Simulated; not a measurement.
# Electron–phonon renormalisation of the gap of MgO (Periclase), part 2 of 5

How does the gap of MgO (Periclase) change when the atoms vibrate? The cell was relaxed beforehand at this level; its volume lies 0.2 % under that of the starting entry.

DFT PBEsol, scalar-relativistic, plane waves, PAW.

So far, gap on the ground-state mesh (eV): step 2 (tight relaxation) 4.62; step 3 (effective masses) 4.62.

The database entry behind the starting cell differs from later determinations by our own check (about 0.1 % long), so it need not match the best structure at ambient conditions.

**4. Linear response at Γ**

Polar scattering is set by the two dielectric constants and the longitudinal optical modes, which linear response at the zone centre gives.

Contents of input.yaml:

```yaml
crystal:
  lattice:
    - [0.0, 2.1070990696, 2.1070990696]
    - [2.1070990696, 0.0, 2.1070990696]
    - [2.1070990696, 2.1070990696, 0.0]
  atoms:
    - { symbol: Mg, position: [0.0, 0.0, 0.0] }
    - { symbol: O, position: [0.5, 0.5, 0.5] }
kpoints:
  mp_grid: { grid: [10, 10, 10] }
hamiltonian:
  xc: pbesol
scf:
  occupations: { method: fixed }
output:
  eigenvalues: true
phonons:
  method: dfpt
  dielectric: true
  rigid_motions: translations
```

Launch:

```bash
$ dft run input.yaml --threads 16 --pin off --max-ram 61440MiB --backend cuda --events-out ev --progress --plain --runs-dir out
```

Numbers of over 12 decimals in the logs are rounded to 6 here.

Log:

```text
[...]
GPU FFT provider: cuFFT
GPU libraries: cuBLAS 13.8.1, cuFFT 12.4.0, cuSOLVER 12.3.2
[...]
Crystal: 2 atoms, lattice volume = 18.710 Å³
Basis set: ecut = 420 eV, 339 PW (Γ), exchange–correlation on 40×40×40 points (8 copies of the dense FFT grid, shifted against one another)
Bands: 12, of which v1, the nominal top of the filled ones, is band 8 counted from 1 (7 counted from 0)
Symmetry: 48 space group operations
k-points: 102 of 1000 (irreducible under 8 space group operations, time reversal used)
[...]
GPU buffer pool allocated for 8000 grid points (all kernels)
[...]
SCF iter   1: F=—  HF=-2475.880923 eV  |F-HF|=—  |Δ(HF+E_count)|=         —  Δρ=1.46e-2  dr2=3.18e-2  ethr=1.77e-3  ⟨swp⟩=4.3  Hψ=6572  notcnv=0  defer=86
[...]
SCF iter   7: F=-2475.871403 eV  HF=-2475.871403 eV  |F-HF|=8.19e-12  |Δ(HF+E_count)|=  2.96e-10  Δρ=3.26e-7  dr2=8.74e-12  ethr=1.00e-12  ⟨swp⟩=7.9  Hψ=8164  notcnv=0
SCF 1 converged in 7 iterations: F = -2475.871403 eV  dr2 = 8.74e-12
[...]
NSCF: frozen V_eff on 1 k-points
[...]
DFPT response loops at Γ: preconditioner auto → none (the input reference at scf.mixing.eps_inf says where Resta's filter doesn't serve); β = 0.50; Broyden in place of MSR1
SCF converged after 7 iterations
Free energy (F): -2475.871403 eV
[...]
Internal energy: -2475.871403 eV  (E = F + TS)
E sigma→0 (E₀):  -2475.871403 eV
Fermi energy:    7.994729 eV
[...]
--- Band table (eV; the first three rows and the last of 102) ---
  k-point 0: bands = [... 4 lower, -9.1920, 7.9947, 7.9947, 7.9947, 12.6140, 23.6609, 23.6609, 23.6609]
  k-point 1: bands = [... 4 lower, -9.0811, 7.3324, 7.9268, 7.9268, 13.2483, 22.3833, 23.8990, 23.8990]
  k-point 2: bands = [... 4 lower, -8.7763, 5.9983, 7.7546, 7.7546, 14.4419, 20.8656, 24.3795, 24.3795]
  k-point 101: bands = [... 4 lower, -7.5640, 4.6332, 5.4455, 6.2466, 18.8465, 19.7264, 20.0344, 23.7850]
--- Phonons (Γ-DFPT): 2 representative perturbations + reference, on 102 of 1000 k-points (Σ response iterations 10) ---
  k mesh reduced under 8 symmetry operations, with k and −k counted as one. Each operation leaves every solved perturbation unchanged. A smaller set is not considered because the run solves the response to a homogeneous field
  ASR residual: 2.150e-4 → 0.000e0 eV/Å²; symmetrization residual: 1.498e-6 eV/Å²
  ASR residual per site (eV/Å²): 1.25e-4 2.15e-4
  Γ frequencies (cm⁻¹): 0.00 0.00 0.00 387.51 387.51 387.51
  ε∞ (high-frequency dielectric tensor):
        3.245324     0.000000     0.000000
        0.000000     3.245324    -0.000000
        0.000000     0.000000     3.245324
  ε⁰ (static dielectric tensor: ions relaxed, cell fixed):
       10.363891     0.000000    -0.000000
        0.000000    10.363891    -0.000000
       -0.000000     0.000000    10.363891
  ε⁰ − ε∞ (ionic part):
        7.118568     0.000000    -0.000000
        0.000000     7.118568     0.000000
       -0.000000     0.000000     7.118568
  softest optical mode at Γ: 387.51 cm⁻¹; the repairs (sum rule, projections) moved no ω² at Γ by more than (1.95 cm⁻¹)²
  Born effective charges Z* (e; rows j = field, columns β = displacement):
    site 0:
         1.98032   -0.00000   -0.00000
         0.00000    1.98032    0.00000
         0.00000   -0.00000    1.98032
    site 1:
        -1.98032    0.00000    0.00000
        -0.00000   -1.98032    0.00000
         0.00000    0.00000   -1.98032
  Z* charge neutrality: 6.494e-6 e pre-enforcement
  k-mesh period / interband length: 29.8 Å / 1.44 Å = 20.64 at k = (0.0000, 0.0000, 0.0000), direct gap 4.619 eV — 14 or more, which is no proof of convergence
  optical modes at Γ without the LO–TO term, one row a degenerate level:
      ω (cm⁻¹)  modes    IR ((D/Å)²/amu)
        387.51      3            28.1327
  optical modes at Γ + LO–TO along q̂ = [1.0000, 0.0000, 0.0000]:
      ω (cm⁻¹)  modes    IR ((D/Å)²/amu)
        387.51      2            18.7552
        692.50      1             9.3776
  optical modes at Γ + LO–TO along q̂ = [0.0000, 1.0000, 0.0000]:
      ω (cm⁻¹)  modes    IR ((D/Å)²/amu)
        387.51      2            18.7552
        692.50      1             9.3776
  optical modes at Γ + LO–TO along q̂ = [0.0000, 0.0000, 1.0000]:
      ω (cm⁻¹)  modes    IR ((D/Å)²/amu)
        387.51      2            18.7552
        692.50      1             9.3776
```

The job ended after 2.8 s (1 × NVIDIA GB200 with 16 threads of Arm Neoverse V2, shared host; peak memory 1.3 GiB; 12 s of CPU time).

Numbers from this step:

```yaml
gamma_frequencies: 0, 0, 0, 387.5, 387.5, 387.5 cm⁻¹ (negative: imaginary), no LO-TO term
point_group: m-3m
```

ε∞:

```
3.25 0.00 0.00
0.00 3.25 0.00
0.00 0.00 3.25
```

ε₀ (ions relaxed, fixed cell):

```
10.36  0.00  0.00
 0.00 10.36  0.00
 0.00  0.00 10.36
```

Born charge (rows field, columns displacement) (e), principal values of the symmetric part by kind of site:

| atom | atoms with these values | low | middle | high | mean |
| --- | --- | --- | --- | --- | --- |
| Mg1 | 1 | 1.98 | 1.98 | 1.98 | 1.98 |
| O2 | 1 | -1.98 | -1.98 | -1.98 | -1.98 |

In full for O2:

```
-1.98  0.00  0.00
 0.00 -1.98  0.00
 0.00  0.00 -1.98
```

Transverse modes. Lines of the infrared spectrum (strongest = 100):

| position (cm⁻¹) | label | IR intensity ((D/A)^2/amu), degenerate modes summed, relative |
| --- | --- | --- |
| 388 | T1u | 100 |

No LO-TO term; unit eigenvectors of the mass-weighted matrix. The modes at Γ (shares of kinetic energy by element, %):

| mode | frequency (cm⁻¹) | symmetry | Mg % | O % |
| --- | --- | --- | --- | --- |
| 1 | 0.0 | T1u | 60 | 40 |
| 2 | 0.0 | T1u | 60 | 40 |
| 3 | 0.0 | T1u | 60 | 40 |
| 4 | 387.5 | T1u | 40 | 60 |
| 5 | 387.5 | T1u | 40 | 60 |
| 6 | 387.5 | T1u | 40 | 60 |

Displacements in mode 6 (387.5 cm⁻¹), the largest set to 1:
```
Mg1 -0.01 -0.66  0.00
O2   0.01  1.00  0.00
```

The ions raise the dielectric constant from 3.25 to 10.4, as means over the axes. At Γ itself the modes leave out the LO-TO term; with it the longitudinal polar modes lie above their transverse partners.

**5. Phonons, q mesh 3×3×3**

input.yaml, the sections that differ from step 4:

```yaml
kpoints:
  mp_grid: { grid: [12, 12, 12] }
phonons:
  method: dfpt
  qmesh: [3, 3, 3]
  temperatures: { t_max: 1000, t_step: 50 }
  qpath:
    path:
      - [[0.0, 0.0, 0.0], [0.5, 0.0, 0.5], [0.5, 0.25, 0.75], [0.375, 0.375, 0.75], [0.0, 0.0, 0.0], [0.5, 0.5, 0.5], [0.625, 0.25, 0.625], [0.5, 0.25, 0.75], [0.5, 0.5, 0.5], [0.375, 0.375, 0.75]]
      - [[0.625, 0.25, 0.625], [0.5, 0.0, 0.5]]
    npoints: 10
# crystal, hamiltonian, scf, output: as in step 4
```

Log:

```text
[...]
Crystal: 2 atoms, lattice volume = 18.710 Å³
Basis set: ecut = 420 eV, 339 PW (Γ), exchange–correlation on 40×40×40 points (8 copies of the dense FFT grid, shifted against one another)
Bands: 12, of which v1, the nominal top of the filled ones, is band 8 counted from 1 (7 counted from 0)
Symmetry: 48 space group operations
k-points: 72 of 1728
[...]
SCF iter   1: F=—  HF=-2475.881008 eV  |F-HF|=—  |Δ(HF+E_count)|=         —  Δρ=1.46e-2  dr2=3.18e-2  ethr=1.77e-3  ⟨swp⟩=4.4  Hψ=4626  notcnv=0  defer=77
[...]
SCF iter   2: F=—  HF=-2475.873373 eV  |F-HF|=—  |Δ(HF+E_count)|=   7.64e-3  Δρ=6.99e-3  dr2=5.98e-3  ethr=1.99e-4  ⟨swp⟩=2.2  Hψ=1763  notcnv=0  defer=142
[...]
SCF iter   8: F=-2475.871486 eV  HF=-2475.871486 eV  |F-HF|=0.00e0  |Δ(HF+E_count)|=  1.05e-11  Δρ=6.98e-8  dr2=4.38e-13  ethr=1.00e-12  ⟨swp⟩=6.8  Hψ=4361  notcnv=0
SCF 1 converged in 8 iterations: F = -2475.871486 eV  dr2 = 4.38e-13
[...]
k-points: 163 of 1728 (irreducible under 8 space group operations, time reversal used)
[...]
SCF iter   2: F=-2475.871486 eV  HF=-2475.871486 eV  |F-HF|=1.36e-12  |Δ(HF+E_count)|=   7.73e-9  Δρ=9.06e-8  dr2=3.62e-13  ethr=1.00e-12  ⟨swp⟩=6.0  Hψ=8878  notcnv=0
SCF 2 converged in 2 iterations: F = -2475.871486 eV  dr2 = 3.62e-13
[...]
DFPT response loops at q = (0, 0, 0) (fractional): preconditioner auto → none (the input reference at scf.mixing.eps_inf says where Resta's filter doesn't serve); β = 0.50; Anderson in place of MSR1; while a model of the screening serves, it and β = 1 on shorter waves in the place of filter and β
[...]
SCF converged after 8 iterations
Free energy (F): -2475.871486 eV
[...]
Internal energy: -2475.871486 eV  (E = F + TS)
E sigma→0 (E₀):  -2475.871486 eV
Fermi energy:    7.994745 eV
[...]
--- Band table (eV; the first three rows and the last of 72) ---
  k-point 0: bands = [... 4 lower, -9.1920, 7.9947, 7.9947, 7.9947, 12.6140, 23.6609, 23.6609, 23.6609]
  k-point 1: bands = [... 4 lower, -9.1145, 7.5156, 7.9469, 7.9469, 13.0745, 22.6776, 23.8300, 23.8300]
  k-point 2: bands = [... 4 lower, -8.8953, 6.4655, 7.8191, 7.8191, 14.0425, 21.2964, 24.2285, 24.2285]
  k-point 71: bands = [... 4 lower, -7.5576, 5.0177, 5.0177, 6.2070, 19.4921, 19.4921, 20.0519, 23.3760]
--- Phonons (Γ-DFPT): 2 representative perturbations + reference (Σ response iterations 8) ---
  ASR residual: 3.823e-5 → 0.000e0 eV/Å²; symmetrization residual: 1.402e-10 eV/Å²
  ASR residual per site (eV/Å²): 1.21e-5 3.82e-5
  Γ frequencies (cm⁻¹): 0.00 0.00 0.00 387.51 387.51 387.51
  Unit cell's response to a homogeneous field, on a k mesh of 12×12×12: 1 representative field direction (Σ response iterations 6)
  ε∞ (high-frequency dielectric tensor):
        3.245710     0.000000     0.000000
        0.000000     3.245710    -0.000000
        0.000000     0.000000     3.245710
  ε⁰ (static dielectric tensor): not given — the deck does not say what the cell's rigid motions are, and on a molecule in a box or a wire the rigid rotations would enter the sum over the modes at Γ. For a crystal or a slab, whose only rigid motions are the translations, set phonons.rigid_motions: translations.
  Born effective charges Z* (e; rows j = field, columns β = displacement):
    site 0:
         1.98031   -0.00000    0.00000
         0.00000    1.98031    0.00000
         0.00000   -0.00000    1.98031
    site 1:
        -1.98031    0.00000   -0.00000
        -0.00000   -1.98031   -0.00000
         0.00000    0.00000   -1.98031
  Z* charge neutrality: 5.009e-6 e pre-enforcement
[...]
optical modes at Γ without the LO–TO term, one row a degenerate level:
      ω (cm⁻¹)  modes    IR ((D/Å)²/amu)
        387.51      3            28.1327
  optical modes at Γ + LO–TO along q̂ = [1.0000, 0.0000, 0.0000]:
      ω (cm⁻¹)  modes    IR ((D/Å)²/amu)
        387.51      2            18.7551
        692.47      1             9.3776
  optical modes at Γ + LO–TO along q̂ = [0.0000, 1.0000, 0.0000]:
      ω (cm⁻¹)  modes    IR ((D/Å)²/amu)
        387.51      2            18.7551
        692.47      1             9.3776
  optical modes at Γ + LO–TO along q̂ = [0.0000, 0.0000, 1.0000]:
      ω (cm⁻¹)  modes    IR ((D/Å)²/amu)
        387.51      2            18.7551
        692.47      1             9.3776
--- Phonons (arbitrary-q DFPT): 4 irreducible q on the 3×3×3 mesh ---
  q = [0.0000, 0.0000, 0.0000] (star 1, of the zone-centre solve; hermiticity 5.26e-11, symmetrization 7.13e-13): -0.00 -0.00 0.00 387.51 387.51 387.51
  q = [0.0000, 0.0000, 0.3333] (star 8, 2 solved perturbations in 936 linear systems a pass and spin channel, the states on 364 of 1728 k-point pairs; hermiticity 3.27e-11, symmetrization 1.63e-11): 224.69 224.69 369.64 369.64 408.68 633.09
[...]
sum rule: each row above includes the acoustic sum rule's correction from the zone centre's row sums; it moved no ω² by more than (0.81 cm⁻¹)²
  mesh force constants: q→R imaginary residual 0.00e0; ASR residual 3.823e-5 → 0.000e0 eV/Å²; symmetrization residual 5.329e-15 eV/Å²
  interpolated dispersion: 103 rows × 6 modes
  density of states and harmonic sums: on the 27×27×27 q-mesh, interpolated from the force constants of a 3×3×3 supercell (with the dipole–dipole term)
  largest difference from the sums on the solved wave vectors: F 1.60e-2 eV, S 2.58e-5 and C_V 9.39e-6 eV/K
  zero-point energy: 0.144296 eV/cell   skipped modes (ω ≤ 0): 3   left out of the sums: 2.54e-5 of the cell's modes: C_V's classical limit lies that fraction below 3 k_B per atom; for a crystal, a wire or a layer, F and S can be off by more, and a phonons.interpolated_qmesh denser along its periods is the remedy for the sampling
```

It took 3.3 s on 1 × NVIDIA GB200 with 16 threads; peak memory 1.2 GiB.

Numbers from this step:

- free energy: -2475.8715 eV
- ε static absent: rigid_motions_undeclared
- lowest frequency on the path: 0 cm⁻¹
- zero point energy: 0.1443 eV/cell
- unstable on mesh: no
- share of imaginary modes: 0
- highest frequency on the path or at a solved wavevector: 691.2 cm⁻¹
- mean frequency: 387.9 cm⁻¹
- mean sound speed: 6.068 km/s
- Debye temperature (second moment): 750 K, from the second moment of the spectrum
- logarithmic mean frequency: 369.7 cm⁻¹

LO-TO term included. The phonon branches at the labelled points (cm⁻¹):

| point | branch 1 | branch 2 | branch 3 | branch 4 | branch 5 | branch 6 |
| --- | --- | --- | --- | --- | --- | --- |
| Γ | 0 | 0 | 0 | 388 | 388 | 692 |
| halfway | 209 | 209 | 325 | 412 | 412 | 602 |
| X | 282 | 282 | 398 | 440 | 440 | 549 |
| halfway | 309 | 313 | 391 | 435 | 454 | 532 |
| W | 339 | 364 | 364 | 427 | 490 | 490 |
| halfway | 308 | 370 | 380 | 418 | 479 | 508 |
| K | 287 | 376 | 385 | 409 | 479 | 514 |
| halfway | 207 | 247 | 350 | 357 | 422 | 623 |
| Γ | 0 | 0 | 0 | 388 | 388 | 692 |
| halfway | 176 | 176 | 319 | 377 | 377 | 659 |
| L | 276 | 276 | 357 | 357 | 536 | 561 |
| halfway | 282 | 316 | 375 | 418 | 484 | 541 |
| U | 287 | 376 | 385 | 409 | 479 | 514 |
| halfway | 308 | 370 | 380 | 418 | 479 | 508 |
| W | 339 | 364 | 364 | 427 | 490 | 490 |
| halfway | 289 | 321 | 384 | 431 | 469 | 535 |
| L | 276 | 276 | 357 | 357 | 536 | 561 |
| halfway | 282 | 316 | 375 | 418 | 484 | 541 |
| K | 287 | 376 | 385 | 409 | 479 | 514 |
| jump to U | 287 | 376 | 385 | 409 | 479 | 514 |
| halfway | 284 | 312 | 395 | 432 | 452 | 540 |
| X | 282 | 282 | 398 | 440 | 440 | 549 |

The phonon branches as a text plot (rows in cm⁻¹):

```
    678 |**                    *******
    649 |  *                  *       *
    620 |   *                *         *
    592 |    *              *           **
    563 |     ****         *              **          ****
    534 |         ***                     * **       * ****** ***
    505 |            ******              * *  **** ** *   *  *
    476 |            *****              *   * ********     * **
    447 |       *****      **                *              *  **
    418 |   ****     ******* **        *    * ********     *  **
    390 |***   ******  **** *  ********    * ****  * **   * *****
    361 |     *      ***  ******       ****** * ****  ****** **
    332 |    *      ***    *          *      *   ** **      *
    303 |          *   **   * *            **   *  ****   **   *
    274 |   *  ****      ***         *   *******      ***********
    245 |     *             ** *       **
    216 |  * *               *
    188 |   *                 *     * *
    159 | *                   ***
    130 |  *                   *     *
    101 | *                     *   *
     72 |*                      ** *
     43 |*                       * *
     14 |                         *
         Γ       X    W  K        Γ      L     U  W     L   K|U X
```

Tetrahedra on 27 27 27, mean over bins of 10 cm⁻¹. Table of phonon density of states by wavenumber; read off at these points:

| wavenumber (cm⁻¹) | phonon density of states (1/cm⁻¹/cell) |
| --- | --- |
| 5 | 0 |
| 35 | 1.0e-4 |
| 75 | 4.7e-4 |
| 105 | 9.5e-4 |
| 135 | 0.00163 |
| 165 | 0.00255 |
| 205 | 0.00449 |
| 235 | 0.00713 |
| 265 | 0.0140 |
| 285 | 0.0293 |
| 305 | 0.0141 |
| 335 | 0.00928 |
| 365 | 0.0240 |
| 395 | 0.0403 |
| 425 | 0.0326 |
| 435 | 0.0220 |
| 465 | 0.0114 |
| 495 | 0.0026 |
| 535 | 0.0109 |
| 545 | 0.0120 |
| 565 | 0.00714 |
| 595 | 0.0047 |
| 625 | 0.00353 |
| 665 | 0.00203 |
| 695 | 5.0e-5 |

The highest branch reaches 692 cm⁻¹ on this path, at Γ. No branch goes imaginary on this path.

(Part 2 of 5 ends here.)

[Launcher and loader lines and one remark on files are left out of these logs.]

[Logs are printed without paths, hosts, clocks, repeated set-up lines and the standing remarks that a program may print on its own settings, such as how far it seeks lower states.]

[Hosts, paths, dates, database ids (printed as entryN), source tags and the programs' standing remarks are cut or masked in the printed files.]
